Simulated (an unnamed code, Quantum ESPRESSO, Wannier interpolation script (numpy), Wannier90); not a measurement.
# Berry curvature and Hall response of TlCrTe2, part 2 of 3

Aim: the intrinsic anomalous Hall and Nernst conductivities of TlCrTe2, and how far they are converged.

Quantum ESPRESSO and Wannier90; PBE, plane waves, spinors with spin–orbit coupling; Wannier interpolation.

So far. Step 2 (SCF on spinors): The run ends ferromagnetic, in the typed pattern.

### Step 6. Wannier90

Level of this step: PBE plane-wave DFT on spinors with spin-orbit coupling, PseudoDojo norm-conserving fully relativistic potentials; Wannier functions (Wannier90).

The subspace is chosen for smoothness across the zone with the frozen states kept; with no localisation steps the functions are the projections of the trial orbitals on that subspace.

The input, w.win:

```
num_wann = 46
num_bands = 71
exclude_bands = 1-28
dis_win_max = 20.81
dis_froz_max = 12.78
dis_num_iter = 100
dis_conv_tol = 1e-7
dis_mix_ratio = 0.8
num_iter = 0
conv_tol = 1e-6
conv_window = 4
num_print_cycles = 50
guiding_centres = true
spinors = true
spn_formatted = true
write_u_matrices = true
begin projections
f=0.000000,0.000000,0.500000:s;d
f=0.000000,0.000000,0.000000:s;p;d
f=0.666667,0.333333,0.683303:s;p
f=0.333333,0.666667,0.316697:s;p
end projections
begin unit_cell_cart
ang
 4.10983299 0.00000000 0.00000000
 -2.05491650 3.55921978 0.00000000
 0.00000000 0.00000000 7.94888338
end unit_cell_cart
begin atoms_frac
Cr 0.00000000 0.00000000 0.50000000
Tl 0.00000000 0.00000000 0.00000000
Te 0.66666667 0.33333333 0.68330262
Te 0.33333333 0.66666667 0.31669738
end atoms_frac
mp_grid = 4 4 3
begin kpoints
 0.0000000000 0.0000000000 0.0000000000
 0.0000000000 0.0000000000 0.3333333333
 0.0000000000 0.0000000000 0.6666666667
 ... (the rest of the uniform mesh)
end kpoints
```

On the command line:

```bash
> OMP_NUM_THREADS=1 mpirun -n 4 wannier90.x w > wannier90.out
```

The log of the run:

```text
[excerpt: banners, tables of k-points and intermediate centres left out]
                                    SYSTEM
                                    ------
                              Lattice Vectors (Ang)
                    a_1     4.109833   0.000000   0.000000
                    a_2    -2.054917   3.559220   0.000000
                    a_3     0.000000   0.000000   7.948883
                   Unit Cell Volume:     116.27467  (Ang^3)
                        Reciprocal-Space Vectors (Ang^-1)
                    b_1     1.528818   0.882663  -0.000000
                    b_2     0.000000   1.765327   0.000000
                    b_3     0.000000  -0.000000   0.790449
 *----------------------------------------------------------------------------*
 |   Site       Fractional Coordinate          Cartesian Coordinate (Ang)     |
 +----------------------------------------------------------------------------+
 | cr   1   0.00000   0.00000   0.50000   |    0.00000   0.00000   3.97444    |
 | tl   1   0.00000   0.00000   0.00000   |    0.00000   0.00000   0.00000    |
 | te   1   0.66667   0.33333   0.68330   |    2.05492   1.18641   5.43149    |
 | te   2   0.33333   0.66667   0.31670   |   -0.00000   2.37281   2.51739    |
 *----------------------------------------------------------------------------*
                                ------------
                                K-POINT GRID
                                ------------
             Grid size =  4 x  4 x  3      Total points =   48
 *---------------------------------- MAIN ------------------------------------*
 |  Number of Wannier Functions               :                46             |
[... cut ...]
  WF centre and spread   14  (  0.000000,  0.000000,  0.000000 )     1.92534212
  WF centre and spread   15  ( -0.000000, -0.000000, -0.000000 )     3.80542290
  WF centre and spread   16  ( -0.000000, -0.000000,  0.000000 )     3.71361016
  WF centre and spread   17  (  0.000000, -0.000000, -0.000000 )     3.69837853
  WF centre and spread   18  ( -0.000000,  0.000000,  0.000000 )     3.61402200
  WF centre and spread   19  (  0.000000,  0.000000, -0.000000 )     3.69837981
  WF centre and spread   20  (  0.000000, -0.000000,  0.000000 )     3.61402344
  WF centre and spread   21  (  0.000000, -0.000000,  0.000000 )     0.67086659
  WF centre and spread   22  (  0.000000,  0.000000, -0.000000 )     0.67593914
  WF centre and spread   23  ( -0.000000,  0.000000,  0.000000 )     0.66743650
  WF centre and spread   24  ( -0.000000, -0.000000, -0.000000 )     0.66930749
  WF centre and spread   25  ( -0.000000, -0.000000,  0.000000 )     0.66743689
  WF centre and spread   26  ( -0.000000,  0.000000, -0.000000 )     0.66930789
  WF centre and spread   27  (  0.000000,  0.000000,  0.000000 )     0.66450026
  WF centre and spread   28  (  0.000000, -0.000000, -0.000000 )     0.66655031
  WF centre and spread   29  ( -0.000000, -0.000000,  0.000000 )     0.66450032
  WF centre and spread   30  ( -0.000000,  0.000000, -0.000000 )     0.66655039
  WF centre and spread   31  (  2.054935,  1.186396,  5.416841 )     1.53246908
  WF centre and spread   32  (  2.054935,  1.186396,  5.414976 )     1.55214604
  WF centre and spread   33  (  2.054917,  1.186406,  5.321047 )     2.65911956
  WF centre and spread   34  (  2.054917,  1.186406,  5.346344 )     2.56505299
  WF centre and spread   35  (  2.054897,  1.213262,  5.350937 )     2.61596307
  WF centre and spread   36  (  2.054898,  1.232759,  5.382946 )     2.51308912
  WF centre and spread   37  (  2.054917,  1.158268,  5.350936 )     2.61607360
  WF centre and spread   38  (  2.054917,  1.137900,  5.382946 )     2.51319424
  WF centre and spread   39  ( -0.000019,  2.372824,  2.532043 )     1.53246910
  WF centre and spread   40  ( -0.000019,  2.372824,  2.533908 )     1.55214606
  WF centre and spread   41  ( -0.000001,  2.372814,  2.627836 )     2.65911958
  WF centre and spread   42  ( -0.000001,  2.372814,  2.602539 )     2.56505302
  WF centre and spread   43  (  0.000019,  2.345958,  2.597947 )     2.61596307
  WF centre and spread   44  (  0.000019,  2.326461,  2.565937 )     2.51308916
  WF centre and spread   45  ( -0.000001,  2.400952,  2.597947 )     2.61607361
  WF centre and spread   46  ( -0.000001,  2.421320,  2.565938 )     2.51319427
  Sum of centres and spreads ( 16.439332, 28.473758,111.284367 )    87.06529625
         Spreads (Ang^2)       Omega I      =    60.784173457
        ================       Omega D      =     0.036078587
                               Omega OD     =    26.245044318
    Final Spread (Ang^2)       Omega Total  =    87.065296361
 Writing checkpoint file w.chk... done
 *---------------------------------------------------------------------------*
 |                               PLOTTING                                    |
 *---------------------------------------------------------------------------*
 *===========================================================================*
 *===========================================================================*
 All done: wannier90 exiting
```

Numbers from this step:

| Item | Value |
| --- | --- |
| gauge-invariant spread | 60.78 Å² |
| diagonal spread | 0.03608 Å² |
| off-diagonal spread | 26.25 Å² |
| total spread | 87.07 Å² |

### Step 7. Check of the interpolation

Before any sum the model is held against the path.

The input, w.win:

```
(the same file with)
geninterp = true
```

On the command line:

```bash
> OMP_NUM_THREADS=1 postw90.x w > geninterp.out
```

The log of the run:

```text
[excerpt: banners, tables of k-points and intermediate centres left out]
                                    SYSTEM
                                    ------
                              Lattice Vectors (Ang)
                    a_1     4.109833   0.000000   0.000000
                    a_2    -2.054917   3.559220   0.000000
                    a_3     0.000000   0.000000   7.948883
                   Unit Cell Volume:     116.27467  (Ang^3)
                        Reciprocal-Space Vectors (Ang^-1)
                    b_1     1.528818   0.882663  -0.000000
                    b_2     0.000000   1.765327   0.000000
                    b_3     0.000000  -0.000000   0.790449
 *----------------------------------------------------------------------------*
 |   Site       Fractional Coordinate          Cartesian Coordinate (Ang)     |
 +----------------------------------------------------------------------------+
 | cr   1   0.00000   0.00000   0.50000   |    0.00000   0.00000   3.97444    |
 | tl   1   0.00000   0.00000   0.00000   |    0.00000   0.00000   0.00000    |
 | te   1   0.66667   0.33333   0.68330   |    2.05492   1.18641   5.43149    |
 | te   2   0.33333   0.66667   0.31670   |   -0.00000   2.37281   2.51739    |
 *----------------------------------------------------------------------------*
 *-------------------------------- POSTW90 -----------------------------------*
 |  Number of Wannier Functions               :                46             |
 |  Number of electrons per state             :                 1             |
 |  Scissor shift applied to conduction bands :             0.000             |
 |  Number of valence bands                   :       not defined             |
 |  Fermi energy (eV)                         :             0.000             |
[... cut ...]
 *----------------------------------------------------------------------------*
 *----------------------------------------------------------------------------*
 *------------------------Generic Band Interpolation--------------------------*
 |  Compute Properties at given k-points      :                 T             |
 |  Calculate band gradients                  :                 F             |
 |  Write data into a single file             :                 T             |
 *----------------------------------------------------------------------------*
 *---------------------------------- K-MESH ----------------------------------*
 +----------------------------------------------------------------------------+
 |                    Distance to Nearest-Neighbour Shells                    |
 |                    ------------------------------------                    |
 |          Shell             Distance (Ang^-1)          Multiplicity         |
 |          -----             -----------------          ------------         |
 +----------------------------------------------------------------------------+
 | The b-vectors are chosen automatically                                     |
 | The following shells are used:                       1,  2                 |
 +----------------------------------------------------------------------------+
 |                        Shell   # Nearest-Neighbours                        |
 |                        -----   --------------------                        |
 |                          1               2                                 |
 |                          2               6                                 |
 +----------------------------------------------------------------------------+
 | Completeness relation is fully satisfied [Eq. (B1), PRB 56, 12847 (1997)]  |
 +----------------------------------------------------------------------------+
 |                  b_k Vectors (Ang^-1) and Weights (Ang^2)                  |
 |                  ----------------------------------------                  |
 |            No.         b_k(x)      b_k(y)      b_k(z)        w_b           |
 |            ---        --------------------------------     --------        |
 +----------------------------------------------------------------------------+
 |                           b_k Directions (Ang^-1)                          |
 |                           -----------------------                          |
 |            No.           x           y           z                         |
 |            ---        --------------------------------                     |
 +----------------------------------------------------------------------------+
 Reading restart information from file w.chk :
 written on   at 23:08:44 ... done
 *---------------------------------------------------------------------------*
 |                      Generic Band Interpolation routines                  |
 *---------------------------------------------------------------------------*
 |                                All done.                                  |
 *---------------------------------------------------------------------------*
 *===========================================================================*
 *===========================================================================*
 All done: postw90 exiting
```

Wannier model against the run's bands. Electronic bands along the path, in eV, zero at the Fermi level; # counts the bands kept:

```
  point    #14    #15    #16    #17    #18    #19   #20   #21
      Γ  -0.62  -0.56  -0.11  -0.03   1.32   1.32  1.33  1.72
halfway  -1.16  -0.94  -0.79  -0.64   0.31   0.98  1.34  1.59
      M  -1.56  -1.53  -1.48  -1.32   1.06   1.30  1.30  1.37
halfway  -1.70  -1.61  -1.47  -1.20   0.03   0.54  1.03  1.53
      K  -2.50  -1.68  -1.29  -1.24  -0.39  -0.17  0.96  1.26
halfway  -1.35  -1.09  -0.84  -0.54   0.39   0.48  1.02  1.49
      Γ  -0.62  -0.56  -0.11  -0.03   1.32   1.32  1.33  1.72
halfway  -0.10  -0.07  -0.02   0.02   1.29   1.30  1.31  1.68
      A  -0.02   0.05   0.79   0.92   1.24   1.29  1.30  1.65
halfway  -1.12  -1.02  -0.91  -0.65   0.85   1.05  1.17  1.91
      L  -1.75  -1.73  -1.55  -1.49  -0.14   0.09  0.81  0.89
```

The same for DFT:

| point | #14 | #15 | #16 | #17 | #18 | #19 | #20 | #21 |
| --- | --- | --- | --- | --- | --- | --- | --- | --- |
| Γ | -0.62 | -0.56 | -0.11 | -0.03 | 1.32 | 1.32 | 1.33 | 1.72 |
| M | -1.56 | -1.53 | -1.48 | -1.32 | 1.06 | 1.30 | 1.30 | 1.37 |
| K | -2.54 | -1.68 | -1.25 | -1.20 | -0.36 | -0.17 | 0.97 | 1.28 |
| Γ | -0.62 | -0.56 | -0.11 | -0.03 | 1.32 | 1.32 | 1.33 | 1.72 |
| A | -0.02 | 0.06 | 0.76 | 0.88 | 1.24 | 1.29 | 1.30 | 1.65 |
| L | -1.75 | -1.72 | -1.55 | -1.49 | -0.12 | 0.10 | 0.82 | 0.90 |

Numbers from this step:

- miss along the path near the Fermi energy, r.m.s.: 0.0347 eV
- miss along the path near the Fermi energy, largest: 0.1907 eV

### Step 8. Hall conductivity by postw90

postw90 sums the same curvature point by point at zero temperature, here on a coarse mesh as a check of size and sign.

The input, w.win:

```
(the same file with)
berry = true
berry_task = ahc
berry_kmesh = 16 16 12
fermi_energy_min = 8.7769
fermi_energy_max = 10.7769
fermi_energy_step = 0.1
```

On the command line:

```bash
> OMP_NUM_THREADS=1 mpirun -n 4 postw90.x w > ahc.out
```

The log of the run:

```text
[excerpt: banners, tables of k-points and intermediate centres left out]
                                    SYSTEM
                                    ------
                              Lattice Vectors (Ang)
                    a_1     4.109833   0.000000   0.000000
                    a_2    -2.054917   3.559220   0.000000
                    a_3     0.000000   0.000000   7.948883
                   Unit Cell Volume:     116.27467  (Ang^3)
                        Reciprocal-Space Vectors (Ang^-1)
                    b_1     1.528818   0.882663  -0.000000
                    b_2     0.000000   1.765327   0.000000
                    b_3     0.000000  -0.000000   0.790449
 *----------------------------------------------------------------------------*
 |   Site       Fractional Coordinate          Cartesian Coordinate (Ang)     |
 +----------------------------------------------------------------------------+
 | cr   1   0.00000   0.00000   0.50000   |    0.00000   0.00000   3.97444    |
 | tl   1   0.00000   0.00000   0.00000   |    0.00000   0.00000   0.00000    |
 | te   1   0.66667   0.33333   0.68330   |    2.05492   1.18641   5.43149    |
 | te   2   0.33333   0.66667   0.31670   |   -0.00000   2.37281   2.51739    |
 *----------------------------------------------------------------------------*
 *-------------------------------- POSTW90 -----------------------------------*
 |  Number of Wannier Functions               :                46             |
 |  Number of electrons per state             :                 1             |
 |  Scissor shift applied to conduction bands :             0.000             |
 |  Number of valence bands                   :       not defined             |
 |  Fermi energy     :      21 steps from    8.777 to   10.777 eV             |
[... cut ...]
 ==========    -0.2842    14.6587   339.9161
 Fermi energy (ev):    9.7769
  Points triggering refinement:    2( 0.07%)
 AHC (S/cm)       x          y          z
 ==========     1.1896    -0.2567 -1419.9637
 Fermi energy (ev):    9.8769
  Points triggering refinement:    0( 0.00%)
 AHC (S/cm)       x          y          z
 ==========     3.9841    14.1985    37.3331
 Fermi energy (ev):    9.9769
  Points triggering refinement:    6( 0.20%)
 AHC (S/cm)       x          y          z
 ==========    65.7386    83.3254  -134.3591
 Fermi energy (ev):   10.0769
  Points triggering refinement:    4( 0.13%)
 AHC (S/cm)       x          y          z
 ==========   -14.0288   -12.1619    92.8724
 Fermi energy (ev):   10.1769
  Points triggering refinement:    9( 0.29%)
 AHC (S/cm)       x          y          z
 ==========    -9.8828    -6.5744   276.0344
 Fermi energy (ev):   10.2769
  Points triggering refinement:   51( 1.66%)
 AHC (S/cm)       x          y          z
 ==========     6.3431    -8.7440   412.6598
 Fermi energy (ev):   10.3769
  Points triggering refinement:   58( 1.89%)
 AHC (S/cm)       x          y          z
 ==========   -39.6690  -312.1048  -184.1718
 Fermi energy (ev):   10.4769
  Points triggering refinement:   14( 0.46%)
 AHC (S/cm)       x          y          z
 ==========   -38.9017  -101.0318  -172.0821
 Fermi energy (ev):   10.5769
  Points triggering refinement:    4( 0.13%)
 AHC (S/cm)       x          y          z
 ==========    -2.6360    18.8757  -269.5492
 Fermi energy (ev):   10.6769
  Points triggering refinement:   38( 1.24%)
 AHC (S/cm)       x          y          z
 ==========   227.6604   162.6027  -321.8244
 Fermi energy (ev):   10.7769
  Points triggering refinement:   64( 2.08%)
 AHC (S/cm)       x          y          z
 ==========    23.3130   130.9567    14.1612
 *===========================================================================*
 *===========================================================================*
 All done: postw90 exiting
```

T = 0 K, mesh [16, 16, 12]. Table of anomalous Hall conductivity by shift of the Fermi energy, zero at the Fermi energy typed for the model:

```
shift of the Fermi energy (eV)  yz (S/cm)  zx (S/cm)  xy (S/cm)
                        -1.000       -8.8       16.3        434
                        -0.900        -23        457        183
                        -0.800       -9.7       75.9        159
                        -0.700       -215      -18.7       -323
                        -0.600       -3.1      -32.8       -128
                        -0.500       11.6       54.4      -96.5
                        -0.400       63.4       13.1       -186
                        -0.300      -10.5        -33       -215
                        -0.200       10.8         25      -46.8
                        -0.100       -0.3       14.7        340
                         0.000        1.2       -0.3      -1420
                         0.100          4       14.2       37.3
                         0.200       65.7       83.3       -134
                         0.300        -14      -12.2       92.9
                         0.400       -9.9       -6.6        276
                         0.500        6.3       -8.7        413
                         0.600      -39.7       -312       -184
                         0.700      -38.9       -101       -172
                         0.800       -2.6       18.9       -270
                         0.900        228        163       -322
                         1.000       23.3        131       14.2
```

The scan is centred on the Fermi energy typed for the model. At zero temperature and on this coarse mesh it is a rough check: at zero shift it gives (1, 0, -1420) S/cm, and the dense sum at 300 K, made further on, gives (0, 0, -122). The two lie far apart, so the check confirms nothing.

(Continued in part 3 of 3.)

[Logs and program files are shortened in this print: banners, set-up blocks, solver, clock and traceback lines can be left out without a mark of their own.]

[Logs are printed without paths, hosts, clocks, repeated set-up lines and the standing remarks that a program may print on its own settings, such as how far it seeks lower states.]

[Hosts, paths, dates, database ids (printed as entryN), source tags and the programs' standing remarks are cut or masked in the printed files.]

[Where a cell is said to come from a database of computed structures, the database is the Materials Project.]

[Lattice constants of own cells that a recipe calls measured were typed without a cited source.]

[This study's Quantum ESPRESSO runs used version 7.5.]
